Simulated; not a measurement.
## Magnetic state of EuBi2IO4 from several starts

Does EuBi2IO4 prefer parallel or opposed moments?

Program: an electronic-structure code. Level of theory: PBEsol with U = 3.6 eV on Eu f; plane-wave spin-polarised DFT, collinear, default PAW files, self-consistent single point. Results are calculated unless marked as measured.

### Step 1. Starting point

Symmetry: P4/mmm, No. 123, tetragonal system. Conventional cell: a = 3.932 Å, b = 3.932 Å, c = 9.582 Å, α = 90.00°, β = 90.00°, γ = 90.00°. Eu has 8 O at 2.41 Å nearest. Nearest to Bi lie 4 O at 2.25 Å and 4 I at 3.60 Å. Nearest to I lie 8 Bi at 3.60 Å. Nearest to O lie 2 Bi at 2.25 Å and 2 Eu at 2.41 Å. Farther neighbours and most contacts between anions are not listed.

### Step 2. Order 1, typed as ferro +

The density is converged from the given moments; the state reached depends on that start.

All moments start parallel, the simplest order.

input.yaml

```yaml
crystal:
  lattice:
    - [3.9321, 0.0, 0.0]
    - [0.0, 3.9321, 0.0]
    - [0.0, 0.0, 9.582]
  atoms:
    - { symbol: Eu, position: [0.0, 0.0, 0.0], spin: 7.0 }
    - { symbol: Bi, position: [0.5, 0.5, 0.7392] }
    - { symbol: Bi, position: [0.5, 0.5, 0.2608] }
    - { symbol: I, position: [0.0, 0.0, 0.5] }
    - { symbol: O, position: [0.5, 0.0, 0.854] }
    - { symbol: O, position: [0.0, 0.5, 0.854] }
    - { symbol: O, position: [0.5, 0.0, 0.146] }
    - { symbol: O, position: [0.0, 0.5, 0.146] }
magnetization:
  spin_polarized: true
kpoints:
  mp_grid: { grid: [8, 8, 4] }
hamiltonian:
  xc: pbesol
  hubbard:
    sites: [{ species: Eu, l: f, u_eff: 3.6 }]
    projectors: ortho-atomic
scf:
  occupations: { method: fermi_dirac, width: 0.05 }
  lower_state_search: "off"
checkpoint:
  write: ground.run
  compress: false
  write_wavefunctions: false
  write_every: 100000
```

On the command line:

```
> dft run input.yaml --threads 4 --pin off --max-ram 8192MiB --backend cpu --events-out ev --progress --plain --runs-dir out
```

Numbers of over 12 decimals in the logs are rounded to 6 here.

The program printed:

```text
Engine: dft, aarch64-unknown-linux-gnu
Pseudopotentials: kind: paw
Pseudopotential: Eu, paw, valence charge 17, recommended cutoff 420 eV (normal), Eu.paw
Pseudopotential: Bi, paw, valence charge 15, recommended cutoff 420 eV (normal), Bi.paw
Pseudopotential: I, paw, valence charge 17, recommended cutoff 420 eV (normal), I.paw
Pseudopotential: O, paw, valence charge 6, recommended cutoff 420 eV (normal), O.paw
Functional definition: PBEsol
  exchange = pbesol_x
  correlation = pbesol_c
Crystal: 8 atoms, lattice volume = 148.151 Å³
Basis set: ecut = 420 eV, 2961 PW (Γ)
Bands: 57, of which v1, the nominal top of the filled ones, is band 44 counted from 1 (43 counted from 0)
Symmetry: 16 space group operations
Space group: P4/mmm (ITA 123), of the structure as read, at distance tolerance 5.3e-5 Å
Magnetic group: BNS 123.339 (UNI 999), of the structure as read, at distance tolerance 5.3e-5 Å
k-points: 45 of 256
Non-local potential: Eu, projectors of the file, l = 0: 3, l = 1: 2, l = 2: 2, l = 3: 3
Non-local potential: Bi, projectors of the file, l = 0: 2, l = 1: 2, l = 2: 2, l = 3: 2
Non-local potential: I, projectors of the file, l = 0: 2, l = 1: 2, l = 2: 2, l = 3: 2
Non-local potential: O, projectors of the file, l = 0: 2, l = 1: 2, l = 2: 1
PAW form: soft (Blöchl's): semilocal exchange-correlation on the pseudo side does not see the compensation charge
PAW frozen core: Eu, regenerated for the run's functional, and the local potential with it (the file was generated under x = pbe(κ = 0.804, μ = 0.219515), c = pbe(β = 0.066725))
PAW frozen core: Bi, regenerated for the run's functional, and the local potential with it (the file was generated under x = pbe(κ = 0.804, μ = 0.219515), c = pbe(β = 0.066725))
PAW frozen core: I, regenerated for the run's functional, and the local potential with it (the file was generated under x = pbe(κ = 0.804, μ = 0.219515), c = pbe(β = 0.066725))
PAW frozen core: O, regenerated for the run's functional, and the local potential with it (the file was generated under x = pbe(κ = 0.804, μ = 0.219515), c = pbe(β = 0.066725))
PAW one-centre angular grid: Eu, 590 points (default); XC on 64 Gauss nodes
PAW one-centre angular grid: Bi, 590 points (default); XC on 64 Gauss nodes
PAW one-centre angular grid: I, 590 points (default); XC on 64 Gauss nodes
PAW one-centre angular grid: O, 110 points (default); XC on 64 Gauss nodes
Initial density: superposition of atomic densities (chi_scale 0.1, normalization cell, long waves kept whole (reshape's long-wave potential 1.91 eV rms))
Starting moments: Σ|m| = 7 μB on 1 of 8 sites
Initial wavefunctions: pseudopotential atomic-orbital guess
Functional: x = pbesol(κ = 0.804, μ = 0.123457), c = pbesol(β = 0.046)
SCF iter   1: F=—  HF=-42827.556362 eV  |F-HF|=—  |Δ(HF+E_count)|=         —  Δρ=1.32e-1 (↑7.62e-2 ↓1.32e-1)  dr2=2.36e1  dr2_m=1.30e1  M=5.712 μB ∫|m|=6.003 μB  β_m=0.30  ethr=3.10e-3  ⟨swp⟩=10.2  Hψ=23593  notcnv=0  defer=9
preconditioner: auto → Kerker (q_TF=auto, 2.501 Å⁻¹)  [metal: Δε(μ)=0.013 eV  Ē_g=12.120 eV  σ=0.050 eV  W_gap=0.07  n_scr=38 (ndim 8)  ℏωp=22.8 eV  f_vac=0.000  D(μ)=13.63/eV (n_scr^D=184)]
spin=Collinear: Kerker preconditioning applied to the charge; magnetization (m = ρ↑ − ρ↓) channel mixes plain (no charge-response kernel on spin).
SCF iter   2: F=—  HF=-42827.499127 eV  |F-HF|=—  |Δ(HF+E_count)|=   5.72e-2  Δρ=1.08e-1 (↑1.08e-1 ↓9.28e-2)  dr2=6.37e0  dr2_m=1.31e1  M=6.000 μB ∫|m|=6.743 μB  β_m=1.00  ethr=3.10e-3  ⟨swp⟩=3.6  Hψ=10807  notcnv=0  defer=392
SCF iter   3: F=—  HF=-42823.981448 eV  |F-HF|=—  |Δ(HF+E_count)|=    3.52e0  Δρ=1.70e-2 (↑1.70e-2 ↓1.53e-2)  dr2=5.26e0  dr2_m=2.91e-2  M=6.000 μB ∫|m|=6.362 μB  β_m=0.30  ethr=3.10e-3  ⟨swp⟩=3.1  Hψ=12266  notcnv=0  defer=494
SCF iter   4: F=—  HF=-42825.693971 eV  |F-HF|=—  |Δ(HF+E_count)|=    1.71e0  Δρ=8.80e-3 (↑7.92e-3 ↓8.80e-3)  dr2=1.52e0  dr2_m=5.70e-3  M=6.000 μB ∫|m|=6.396 μB  β_m=0.30  ethr=3.10e-3  ⟨swp⟩=3.7  Hψ=11357  notcnv=0  defer=481
SCF iter   5: F=—  HF=-42826.811661 eV  |F-HF|=—  |Δ(HF+E_count)|=    1.12e0  Δρ=8.26e-3 (↑8.16e-3 ↓8.26e-3)  dr2=1.32e0  dr2_m=6.19e-3  M=6.000 μB ∫|m|=6.344 μB  β_m=0.30  ethr=1.73e-3  ⟨swp⟩=2.2  Hψ=6942  notcnv=0  defer=472
SCF iter   6: F=—  HF=-42827.318453 eV  |F-HF|=—  |Δ(HF+E_count)|=   5.07e-1  Δρ=2.79e-2 (↑2.79e-2 ↓4.40e-3)  dr2=1.44e0  dr2_m=2.24e-1  M=6.046 μB ∫|m|=6.843 μB  β_m=1.00  ethr=1.50e-3  ⟨swp⟩=4.4  Hψ=12395  notcnv=0  defer=310
SCF iter   7: F=—  HF=-42827.410199 eV  |F-HF|=—  |Δ(HF+E_count)|=   9.17e-2  Δρ=6.98e-3 (↑6.98e-3 ↓3.40e-3)  dr2=1.62e-1  dr2_m=2.12e-2  M=6.000 μB ∫|m|=6.412 μB  β_m=0.30  ethr=1.50e-3  ⟨swp⟩=3.8  Hψ=11241  notcnv=0  defer=453
SCF iter   8: F=—  HF=-42827.516700 eV  |F-HF|=—  |Δ(HF+E_count)|=   1.07e-1  Δρ=4.15e-3 (↑4.15e-3 ↓3.06e-3)  dr2=7.46e-2  dr2_m=1.17e-2  M=6.000 μB ∫|m|=6.406 μB  β_m=0.30  ethr=1.84e-4  ⟨swp⟩=3.5  Hψ=7668  notcnv=0  defer=472
Mixer restart at iter 8: flushing history
spin-set hold released at iteration 8 (site moments contracting): the magnetisation degrees of freedom join the quasi-Newton model from the next iteration; the mixer history was flushed
SCF iter   9: F=—  HF=-42827.580110 eV  |F-HF|=—  |Δ(HF+E_count)|=   6.34e-2  Δρ=3.67e-3 (↑3.67e-3 ↓2.32e-3)  dr2=5.99e-2  dr2_m=8.54e-3  M=6.000 μB ∫|m|=6.378 μB  β_m=0.65  ethr=8.48e-5  ⟨swp⟩=2.5  Hψ=6134  notcnv=0  defer=476
[...]
SCF iter  12: F=—  HF=-42827.647252 eV  |F-HF|=—  |Δ(HF+E_count)|=   2.03e-3  Δρ=3.87e-4 (↑3.87e-4 ↓3.23e-4)  dr2=9.11e-3  dr2_m=1.45e-5  M=6.000 μB ∫|m|=6.283 μB  β_m=0.84  ethr=1.86e-5  ⟨swp⟩=2.5  Hψ=6137  notcnv=0  defer=382
SCF iter  13: F=—  HF=-42827.646262 eV  |F-HF|=—  |Δ(HF+E_count)|=   9.90e-4  Δρ=1.02e-3 (↑1.02e-3 ↓3.69e-4)  dr2=3.78e-3  dr2_m=2.00e-4  M=6.000 μB ∫|m|=6.301 μB  β_m=0.67  ethr=1.04e-5  ⟨swp⟩=3.0  Hψ=7936  notcnv=0  defer=384
SCF iter  14: F=—  HF=-42827.645473 eV  |F-HF|=—  |Δ(HF+E_count)|=   7.90e-4  Δρ=1.96e-4 (↑1.96e-4 ↓1.82e-4)  dr2=2.69e-4  dr2_m=1.56e-5  M=6.000 μB ∫|m|=6.295 μB  β_m=0.84  ethr=4.29e-6  ⟨swp⟩=2.5  Hψ=7627  notcnv=0  defer=377
SCF iter  15: F=—  HF=-42827.645461 eV  |F-HF|=—  |Δ(HF+E_count)|=   1.11e-5  Δρ=1.20e-4 (↑1.20e-4 ↓6.90e-5)  dr2=7.87e-5  dr2_m=3.30e-6  M=6.000 μB ∫|m|=6.295 μB  β_m=0.92  ethr=3.05e-7  ⟨swp⟩=2.4  Hψ=8127  notcnv=0  defer=367
SCF iter  16: F=—  HF=-42827.645456 eV  |F-HF|=—  |Δ(HF+E_count)|=   5.66e-6  Δρ=4.27e-5 (↑4.27e-5 ↓2.24e-5)  dr2=6.07e-6  dr2_m=7.55e-7  M=6.000 μB ∫|m|=6.294 μB  β_m=0.96  ethr=8.94e-8  ⟨swp⟩=2.2  Hψ=8086  notcnv=0  defer=373
SCF iter  17: F=—  HF=-42827.645457 eV  |F-HF|=—  |Δ(HF+E_count)|=   7.37e-7  Δρ=8.76e-6 (↑8.18e-6 ↓8.76e-6)  dr2=7.60e-7  dr2_m=1.52e-9  M=6.000 μB ∫|m|=6.294 μB  β_m=0.98  ethr=6.89e-9  ⟨swp⟩=2.0  Hψ=8672  notcnv=0  defer=373
SCF iter  18: F=—  HF=-42827.645457 eV  |F-HF|=—  |Δ(HF+E_count)|=   2.96e-7  Δρ=7.63e-6 (↑7.63e-6 ↓3.34e-6)  dr2=1.64e-7  dr2_m=2.11e-8  M=6.000 μB ∫|m|=6.294 μB  β_m=0.99  ethr=8.64e-10  ⟨swp⟩=2.0  Hψ=8666  notcnv=0  defer=373
iter 19 met the thresholds in force, and the SCF goes on: an eigenvalue changes by 0.79 meV, over its tolerance of 0.50 meV (output.eigenvalues, Limitations)
SCF iter  19: F=-42827.645457 eV  HF=-42827.645457 eV  |F-HF|=3.56e-9  |Δ(HF+E_count)|=   6.95e-8  Δρ=3.82e-6 (↑3.82e-6 ↓1.22e-6)  dr2=3.53e-8  dr2_m=4.47e-9  M=6.000 μB ∫|m|=6.294 μB  β_m=0.99  ethr=1.14e-10  ⟨swp⟩=13.3  Hψ=20627  notcnv=0
SCF iter  20: F=-42827.645457 eV  HF=-42827.645457 eV  |F-HF|=5.03e-9  |Δ(HF+E_count)|=   1.69e-8  Δρ=1.15e-6 (↑1.04e-6 ↓1.15e-6)  dr2=8.15e-9  dr2_m=2.42e-10  M=6.000 μB ∫|m|=6.294 μB  ethr=4.01e-11  ⟨swp⟩=1.4  Hψ=12460  notcnv=0
SCF 1 converged in 20 iterations: F = -42827.645457 eV  dr2 = 8.15e-9
  greatest PAW one-centre occupation: 1.000 electrons in one spin orbital (limit 2), on the Eu atom at site 0 (counted from 0), in its partial waves of l = 0
SCF converged after 20 iterations
an eigenvalue changed by more than its tolerance at an iteration that met the thresholds in force, so the SCF went on 1 time: the last check found none over its tolerance
Magnetization: 6.0000 μB (47.0000 up, 41.0000 down)
Absolute magnetization: 6.2947 μB (∫|ρ↑−ρ↓|, with the PAW one-centre terms)
Spin contamination: 0.0521 ħ² per cell (⟨S²⟩ above its minimum at these occupations)
Per-site moments (μB) at R_I (Å): [(5.961402, 0.995354), (0.000416818, 0.929305), (0.000416818, 0.929305), (-0.00459305, 1.486376), (-0.033039, 0.929305), (-0.033039, 0.929305), (-0.033039, 0.929305), (-0.033039, 0.929305)]
Free energy (F): -42827.645457 eV
Harris-Foulkes:  -42827.645457 eV  (|F-HF|=5.03e-9)
Internal energy: -42827.645421 eV  (E = F + TS)
E sigma→0 (E₀):  -42827.645439 eV
Entropy (-TS):   -0.000036 eV (-0.005 meV/atom)
Fermi energy:    10.051096 eV
--- Per-component energies (eV) ---
  E_band       = -492.510677
  E_kinetic    = 1860.455734
  E_local      = -8270.345821  (includes V_loc(G=0)·N_el)
  E_nonlocal   = 1671.551954
  E_hartree    = 3297.228829
  E_xc         = -906.273929
  E_vxc        = -1007.223362  (∫ρ·V_xc dr)
  E_hubbard    = 0.388918  (on-site DFT+U / exact-exchange correction)
  E_vhub       = -10.440844  (the Hubbard potential's part of the band-sum identity)
  E_paw        = -32631.605713  (= ΣΔE_a)
  E_vpaw       = -1330.980588  (= ΣTr[D̂ρ^β])
  E_aug_tail   = 0.008841  (compensation charges beyond the density's cutoff)
  E_ewald      = -7850.373863
  E_core_change = 1.319629  (= ΣΔE_core)
  E_smearing   = -0.000036  (= −TS)
  E_closure    = -0.000000  (closes the sum)
  Σ components = -42827.645457   (vs F -42827.645457, Δ=0.00e0)
Occupation matrices written to <dir>
```

The job ended after 29 s (4 threads of Arm Neoverse V2, shared host; peak memory 1 GiB; 1.8 min of CPU time).

In the SCF lines HF is the Harris–Foulkes energy and dr2 the Hartree energy of the density residual, in eV; the loop may stop once dr2 is under the threshold and the program's other checks hold. Hψ counts applications of the Hamiltonian.

Site moment by atom:

| atom | site moment (μB) |
| --- | --- |
| Eu1 | 5.96 |
| Bi2 | 0.00 |
| Bi3 | 0.00 |
| I4 | 0.00 |
| O5 | -0.03 |
| O6 | -0.03 |
| O7 | -0.03 |
| O8 | -0.03 |

The run ends ferromagnetic, with moments up to 5.96 μB.

[end of part 1 of 2]

[Logs and program files are shortened in this print: banners, set-up blocks, solver, clock and traceback lines can be left out without a mark of their own.]

[Logs are printed without paths, hosts, clocks, repeated set-up lines and the standing remarks that a program may print on its own settings, such as how far it seeks lower states.]

[Hosts, paths, dates, database ids (printed as entryN), source tags and the programs' standing remarks are cut or masked in the printed files.]

[Where a cell is said to come from a database of computed structures, the database is the Materials Project.]
